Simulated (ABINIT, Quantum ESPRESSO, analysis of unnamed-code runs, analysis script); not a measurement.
# Where V_Li puts its levels in LiCl (Fm-3m) (Quantum ESPRESSO)

At which Fermi levels does V_Li in LiCl (Fm-3m) change its charge? Model: a cell of 54 host atoms with 1 Li taken out.

Main program and level: Quantum ESPRESSO 7.5; Quantum ESPRESSO plane-wave DFT, PBEsol, GBRV 1.5 PBEsol potentials.

### Step 1. The structure

The cell holds 53 atoms: 26 Li and 27 Cl. Cell: a = 10.740 Å, b = 10.740 Å, c = 10.740 Å, α = 60.0°, β = 60.0°, γ = 60.0°. It derives from LiCl (space group Fm-3m). Nearest the centre at fractional (0.667, 0.667, 0.333): Cl28 at 2.53 Å, Cl32 at 2.53 Å, Cl44 at 2.53 Å, Cl34 at 2.53 Å, Cl46 at 2.53 Å, Cl50 at 2.53 Å, Li45 at 3.58 Å, Li47 at 3.58 Å.

Coordinates:

```xyz
53
Lattice="0.0000 7.5947 7.5947 7.5947 0.0000 7.5947 7.5947 7.5947 0.0000" Properties=species:S:1:pos:R:3 pbc="T T T"
Li    0.0000    0.0000    0.0000
Cl    2.5316    2.5316    2.5316
Li    2.5316    2.5316    0.0000
Cl    5.0631    5.0631    2.5316
Li    5.0631    5.0631    0.0000
Cl    7.5947    7.5947    2.5316
Li    2.5316    0.0000    2.5316
Cl    5.0631    2.5316    5.0631
Li    5.0631    2.5316    2.5316
Cl    7.5947    5.0631    5.0631
Li    7.5947    5.0631    2.5316
Cl   10.1262    7.5947    5.0631
Li    5.0631    0.0000    5.0631
Cl    7.5947    2.5316    7.5947
Li    7.5947    2.5316    5.0631
Cl   10.1262    5.0631    7.5947
Li   10.1262    5.0631    5.0631
Cl   12.6578    7.5947    7.5947
Li    0.0000    2.5316    2.5316
Cl    2.5316    5.0631    5.0631
Li    2.5316    5.0631    2.5316
Cl    5.0631    7.5947    5.0631
Li    5.0631    7.5947    2.5316
Cl    7.5947   10.1262    5.0631
Li    2.5316    2.5316    5.0631
Cl    5.0631    5.0631    7.5947
Li    5.0631    5.0631    5.0631
Cl    7.5947    7.5947    7.5947
Li    7.5947    7.5947    5.0631
Cl   10.1262   10.1262    7.5947
Li    5.0631    2.5316    7.5947
Cl    7.5947    5.0631   10.1262
Li    7.5947    5.0631    7.5947
Cl   10.1262    7.5947   10.1262
Li   10.1262    7.5947    7.5947
Cl   12.6578   10.1262   10.1262
Li    0.0000    5.0631    5.0631
Cl    2.5316    7.5947    7.5947
Li    2.5316    7.5947    5.0631
Cl    5.0631   10.1262    7.5947
Li    5.0631   10.1262    5.0631
Cl    7.5947   12.6578    7.5947
Li    2.5316    5.0631    7.5947
Cl    5.0631    7.5947   10.1262
Li    5.0631    7.5947    7.5947
Cl    7.5947   10.1262   10.1262
Li    7.5947   10.1262    7.5947
Cl   10.1262   12.6578   10.1262
Li    5.0631    5.0631   10.1262
Cl    7.5947    7.5947   12.6578
Cl   10.1262   10.1262   12.6578
Li   10.1262   10.1262   10.1262
Cl   12.6578   12.6578   12.6578
```

The host's dielectric constants go in as inputs: 3.07 for the electrons alone, 11.74 with the ions, from a response run on this crystal (DFPT, PBEsol, ph.x of Quantum ESPRESSO) at that run's own cell.

The cell's shortest repeat is 10.7 Å.

### Step 2. Quantum ESPRESSO: the charge states

Each charge needs its own total energy at its own relaxed structure. The first state starts from small random displacements of the atoms near the defect, and the others from the structure of a charge already relaxed. A uniform background keeps charged cells neutral.

Method: Quantum ESPRESSO plane-wave DFT, PBEsol, GBRV 1.5 PBEsol potentials. One state in full; the table below says how the others differ.

Input file pw.in:

```
&CONTROL
  calculation = 'relax'
  prefix = 'pwscf'
  outdir = './tmp'
  pseudo_dir = './pseudo'
  tprnfor = .true.
  disk_io = 'low'
  nstep = 70
  forc_conv_thr = 0.00078
  etot_conv_thr = 0.0001
/
&SYSTEM
  ibrav = 0
  nat = 53
  ntyp = 2
  ecutwfc = 40
  ecutrho = 324
  nbnd = 138
  occupations = 'fixed'
  tot_charge = -1
  nosym = .true.
/
&ELECTRONS
  conv_thr = 5d-08
  electron_maxstep = 100
  mixing_beta = 0.5
/
&IONS
  ion_dynamics = 'bfgs'
/
ATOMIC_SPECIES
Li     6.9400 li_pbesol_v1.4.uspp.F.UPF
Cl    35.4500 cl_pbesol_v1.4.uspp.F.UPF
CELL_PARAMETERS angstrom
   0.0000000000    7.5946750278    7.5946750278
   7.5946750278    0.0000000000    7.5946750278
   7.5946750278    7.5946750278    0.0000000000
ATOMIC_POSITIONS crystal
Li     0.0000000000    0.0000000000    0.0000000000
Cl     0.1666666667    0.1666666667    0.1666666667
[... 6 atom lines left out ...]
Li     0.0003572685    0.3339870397    0.3282301695
[... 3 atom lines left out ...]
Li    -0.0045755002    0.6650218881    0.0026877456
[... 7 atom lines left out ...]
Li     0.3337903327   -0.0041531176    0.3382680885
[... 6 atom lines left out ...]
Cl     0.4963990549    0.5025218904    0.4971164916
[... 3 atom lines left out ...]
Cl     0.4978488639    0.8314270088    0.1650313615
[... 1 atom line left out ...]
Cl     0.5001415614    0.8382710526    0.4957221700
[... 2 atom lines left out ...]
Li     0.6652849873   -0.0038783579    0.0001241684
[... 6 atom lines left out ...]
Cl     0.8276570965    0.5022593815    0.1686762127
Li     0.6688627189    0.3373361945    0.3289523818
Cl     0.8337360300    0.5052059288    0.4967767209
[... 2 atom lines left out ...]
Li     0.6679603834    0.6713784448   -0.0021554801
Cl     0.8385419584    0.8296019910    0.1667024254
[... 2 atom lines left out ...]
Cl     0.8333333333    0.8333333333    0.8333333333
K_POINTS crystal
1
0.25 0.25 0.25 1.0
```

Input file pp_potential.in:

```
&INPUTPP
  prefix = 'pwscf'
  outdir = './tmp'
  filplot = 'potential.dat'
  plot_num = 11
/
&PLOT
  nfile = 1
  filepp(1) = 'potential.dat'
  iflag = 3
  output_format = 6
  fileout = 'potential.cube'
/
```

Started as:

```
> OMP_NUM_THREADS=1 mpirun -n 4 pw.x -in pw.in > pw.out
> OMP_NUM_THREADS=1 mpirun -n 4 pp.x -in pp_potential.in > pp_potential.out
```

The program printed:

```text
[shortened: banners, details of potentials and solvers, and blank lines are left out]
     bravais-lattice index     =            0
     lattice parameter (alat)  =      20.2966  a.u.
     unit-cell volume          =    5912.2690 (a.u.)^3
     number of atoms/cell      =           53
     number of atomic types    =            2
     number of electrons       =       268.00
     number of Kohn-Sham states=          138
     kinetic-energy cutoff     =      40.0000  Ry
     charge density cutoff     =     324.0000  Ry
     scf convergence threshold =      5.0E-08
     mixing beta               =       0.5000
     number of iterations used =            8  plain     mixing
     energy convergence thresh.=      1.0E-04
     force convergence thresh. =      7.8E-04
     Exchange-correlation= SLA  PW   PSX  PSC
                           (   1   4  10   8   0   0   0)
     nstep                     =           70
     crystal axes: (cart. coord. in units of alat)
               a(1) = (   0.000000   0.707107   0.707107 )
               a(2) = (   0.707107   0.000000   0.707107 )
               a(3) = (   0.707107   0.707107   0.000000 )
     PseudoPot. # 1 for Li read from file:
     li_pbesol_v1.4.uspp.F.UPF
     Pseudo is Ultrasoft, Zval =  3.0
     PseudoPot. # 2 for Cl read from file:
     cl_pbesol_v1.4.uspp.F.UPF
     Pseudo is Ultrasoft + core correction, Zval =  7.0
[...]
atomic species   valence    mass     pseudopotential
     Li                3.00     6.94000     Li( 1.00)
     Cl                7.00    35.45000     Cl( 1.00)
     No symmetry found
     site n.     atom                  positions (alat units)
[...]
k = 0.1768 0.1768 0.1768 ( 25296 PWs)   bands (ev):
   -41.1660 -41.1652 -41.1618 -41.1551 -41.1513 -41.1420 -41.1313 -41.0805
[...]
highest occupied, lowest unoccupied level (ev):     2.2342    8.3771
!    total energy              =   -1276.83360484 Ry
     estimated scf accuracy    <          7.8E-10 Ry
[...]
convergence has been achieved in  10 iterations
     Forces acting on atoms (cartesian axes, Ry/au):
     atom    1 type  1   force =    -0.00066010    0.00053454   -0.00947705
[...]
Total force =     0.065042     Total SCF correction =     0.000055
[...]
number of scf cycles    =   1
     number of bfgs steps    =   0
     energy             new  =   -1276.8336048448 Ry
     new trust radius        =       0.0193385129 bohr
[...]
ATOMIC_POSITIONS (crystal)
Li              -0.0002885483       -0.0003717880        0.0003257938
[...]
Self-consistent Calculation
[...]
k = 0.1768 0.1768 0.1768 ( 25296 PWs)   bands (ev):
   -41.0537 -41.0511 -41.0509 -41.0494 -41.0486 -41.0465 -41.0463 -41.0447
[...]
highest occupied, lowest unoccupied level (ev):     1.9294    8.4507
!    total energy              =   -1276.85726564 Ry
[...]
convergence has been achieved in   6 iterations
     Forces acting on atoms (cartesian axes, Ry/au):
     atom    1 type  1   force =     0.00023686    0.00014336   -0.00039295
[...]
Total force =     0.003627     Total SCF correction =     0.000034
[...]
bfgs converged in  14 scf cycles and  13 bfgs steps
[...]
End of BFGS Geometry Optimization
     Final energy             =   -1276.8572656432 Ry
[...]
ATOMIC_POSITIONS (crystal)
Li              -0.0016239213       -0.0017048597        0.0012177986
[...]
JOB DONE.
```

Elapsed: 16 min, on 4 MPI ranks of Arm Neoverse V2, shared host; peak memory 3 GiB; 64 min of CPU time.

The runs, on 4 MPI ranks of Arm Neoverse V2, shared host:

| charge | moment held (μB) | k-points | occupations | outcome | force calls | largest force component (eV/Å) | time |
| --- | --- | --- | --- | --- | --- | --- | --- |
| −1 | no spin | one point at (¼, ¼, ¼) | fixed | converged | 14 | 0.020 | 16 min |
| +1 | no spin | one point at (¼, ¼, ¼) | fixed | not converged | - | - | 9 min |
| +1 | no spin | one point at (¼, ¼, ¼) | 0.01 eV wide | converged | 12 | 0.018 | 22 min |
| +1 | 2 | one point at (¼, ¼, ¼) | fixed | converged | 4 | 0.020 | 9.5 min |
| 0 | 1 | one point at (¼, ¼, ¼) | fixed | not converged | - | - | 15 min |
| 0 | 1 | one point at (¼, ¼, ¼) | 0.01 eV wide | timeout | 3 | - | 8.4 min |

### Step 3. Corrections and levels

A charged cell interacts with its periodic copies and the background. The energy of a point charge, screened by the host's static dielectric constant, removes the leading part. The potential at far atoms (Gaussian weight of 0.7 Å), less the host's and less the model's, gives a shift, which enters times the charge.

The host is the defect-free supercell at the same k-points; band edges come from the unit cell, dense mesh. Chemical potentials: Cl (Cl2 molecule) and Li (bcc), in the same program.

Quantum ESPRESSO, by state, in eV:

| charge | moment (μB) | energy over the host, electrons at the valence top | point-charge term | shift at far sites | its spread | correction |
| --- | --- | --- | --- | --- | --- | --- |
| −1 | 0 | 200.293 | 0.185 | -0.093 | 0.051 | 0.278 |
| +1 | 0 | 200.468 | 0.185 | -0.218 | 0.014 | -0.033 |
| +1 | 2 | 200.427 | 0.185 | -0.211 | 0.016 | -0.026 |

Potentials at atomic sites for charge −1, some of the atoms:

```csv
atom,"distance from the model charge, at the starting site (Å)",potential less the host's (eV),point-charge model (eV)
Cl46,2.611,0.158,0.119
Cl34,2.614,0.163,0.118
Li45,3.484,-0.117,0.018
Li21,3.495,-0.116,0.018
Li9,3.498,-0.118,0.017
Li33,3.507,-0.115,0.017
Cl40,4.384,-0.191,-0.033
Cl20,4.390,-0.191,-0.034
Cl51,4.394,-0.185,-0.034
Li29,5.031,-0.117,-0.061
Li1,5.038,-0.117,-0.062
Cl10,5.653,-0.112,-0.059
Cl38,5.654,-0.107,-0.059
Cl48,5.655,-0.114,-0.059
Cl24,5.655,-0.119,-0.059
Li5,6.196,-0.222,-0.062
Li27,6.199,-0.219,-0.062
Li17,6.201,-0.218,-0.062
```

Levels between the charges obtained, the lowest state of each, in eV from the valence top:

| level | corrected | uncorrected |
| --- | --- | --- |
| (+1/−1) | 0.085 | -0.067 |

Limit set by the element alone; other compounds of these elements are not counted. Chemical potentials from the elements' reference states: Cl 0.00 eV, Li -3.77 eV. Formation energy by charge state (Cl-rich; gap 6.35 eV):

| charge | at valence top (eV) | at conduction bottom (eV) | correction included (eV) |
| --- | --- | --- | --- |
| +1 | 1.11 | 7.47 | -0.03 |
| −1 | 1.28 | -5.07 | 0.28 |

Fermi level (eV), lowest formation energy (eV) and a bar from the least value:
```
     0.00       1.11 ##############################
     0.58       0.71 ############################
     1.15       0.13 #########################
     1.73      -0.45 ######################
     2.31      -1.02 ####################
     2.88      -1.60 #################
     3.47      -2.18 ##############
     4.04      -2.76 ###########
     4.62      -3.34 ########
     5.20      -3.91 ######
     5.77      -4.49 ###
     6.35      -5.07
```

Limit set by the element alone; other compounds of these elements are not counted. Chemical potentials from the elements' reference states: Li 0.00 eV, Cl -3.77 eV. Formation energy by charge state (Li-rich; gap 6.35 eV):

| charge | at valence top (eV) | at conduction bottom (eV) | correction included (eV) |
| --- | --- | --- | --- |
| +1 | 4.88 | 11.24 | -0.03 |
| −1 | 5.05 | -1.30 | 0.28 |

Fermi level (eV), lowest formation energy (eV) and a bar from the least value:
```
     0.00       4.88 ##############################
     0.58       4.48 ############################
     1.15       3.90 #########################
     1.73       3.32 ######################
     2.31       2.75 ####################
     2.88       2.17 #################
     3.47       1.59 ##############
     4.04       1.01 ###########
     4.62       0.43 ########
     5.20      -0.14 ######
     5.77      -0.72 ###
     6.35      -1.30
```

### Step 4. Results

| Quantity | Value |
| --- | --- |
| gap of the host | 6.35 eV |
| formation energy at charge minus 1, Fermi level at the valence top, the exchanged atoms from their elements | 5.05 eV |

What this shows: With Quantum ESPRESSO, V_Li has (+1/−1) at 0.08 eV from the valence top, in doubt (see the remarks), in a gap of 6.35 eV (charges −1 to +1 were run). The largest correction, 0.278 eV at charge −1, is 0.185 eV from the point charge and 0.093 eV from the shift. (+1/−1) stands at 0.08 eV corrected and at -0.07 eV uncorrected; the second value is within 0.25 eV of a band edge or past it. The correction assumes a bound carrier. (+1/−1) lies within 0.15 eV of a band edge, inside the error of the method. At this k-point the host supercell misses the unit cell's energy on a dense mesh by 0.016 eV an atom, so the levels may move on a mesh. At charge +1 the lowest empty level stands within 0.1 eV of the host's valence top or under it, so that hole isn't clearly bound. (+1/−1) spans a charge that has no result, so that charge could cut in, and the level and the lowest energies near it are unproven. Runs at charge 0 gave no result, so steps to that charge are missing. Under Cl-rich conditions the lowest formation energy of the charges run is negative for Fermi levels from 1.28 to 6.35 eV. Under Li-rich conditions the lowest formation energy of the charges run is negative for Fermi levels from 5.05 to 6.35 eV. Where the chemical potentials rest on the Cl2 molecule, as in the limit rich in that element, it is taken at 0 K, with no correction of the binding and no zero-point energy. Keep in mind: one k-point off the zone centre stands for the whole zone; PBEsol makes the gap too small and tends to spread out bound carriers.

[Logs are printed without paths, hosts, clocks, repeated set-up lines and the standing remarks that a program may print on its own settings, such as how far it seeks lower states.]

[Hosts, paths, dates, database ids (printed as entryN), source tags and the programs' standing remarks are cut or masked in the printed files.]

[Where a table of states has a column of steps, it counts the stored structures, which are thinned; the runs took as many ionic steps or more.]

[For some hosts the program warned that the k-mesh of the response run may be too coarse for force constants and the static dielectric constant; such warnings are not shown here.]
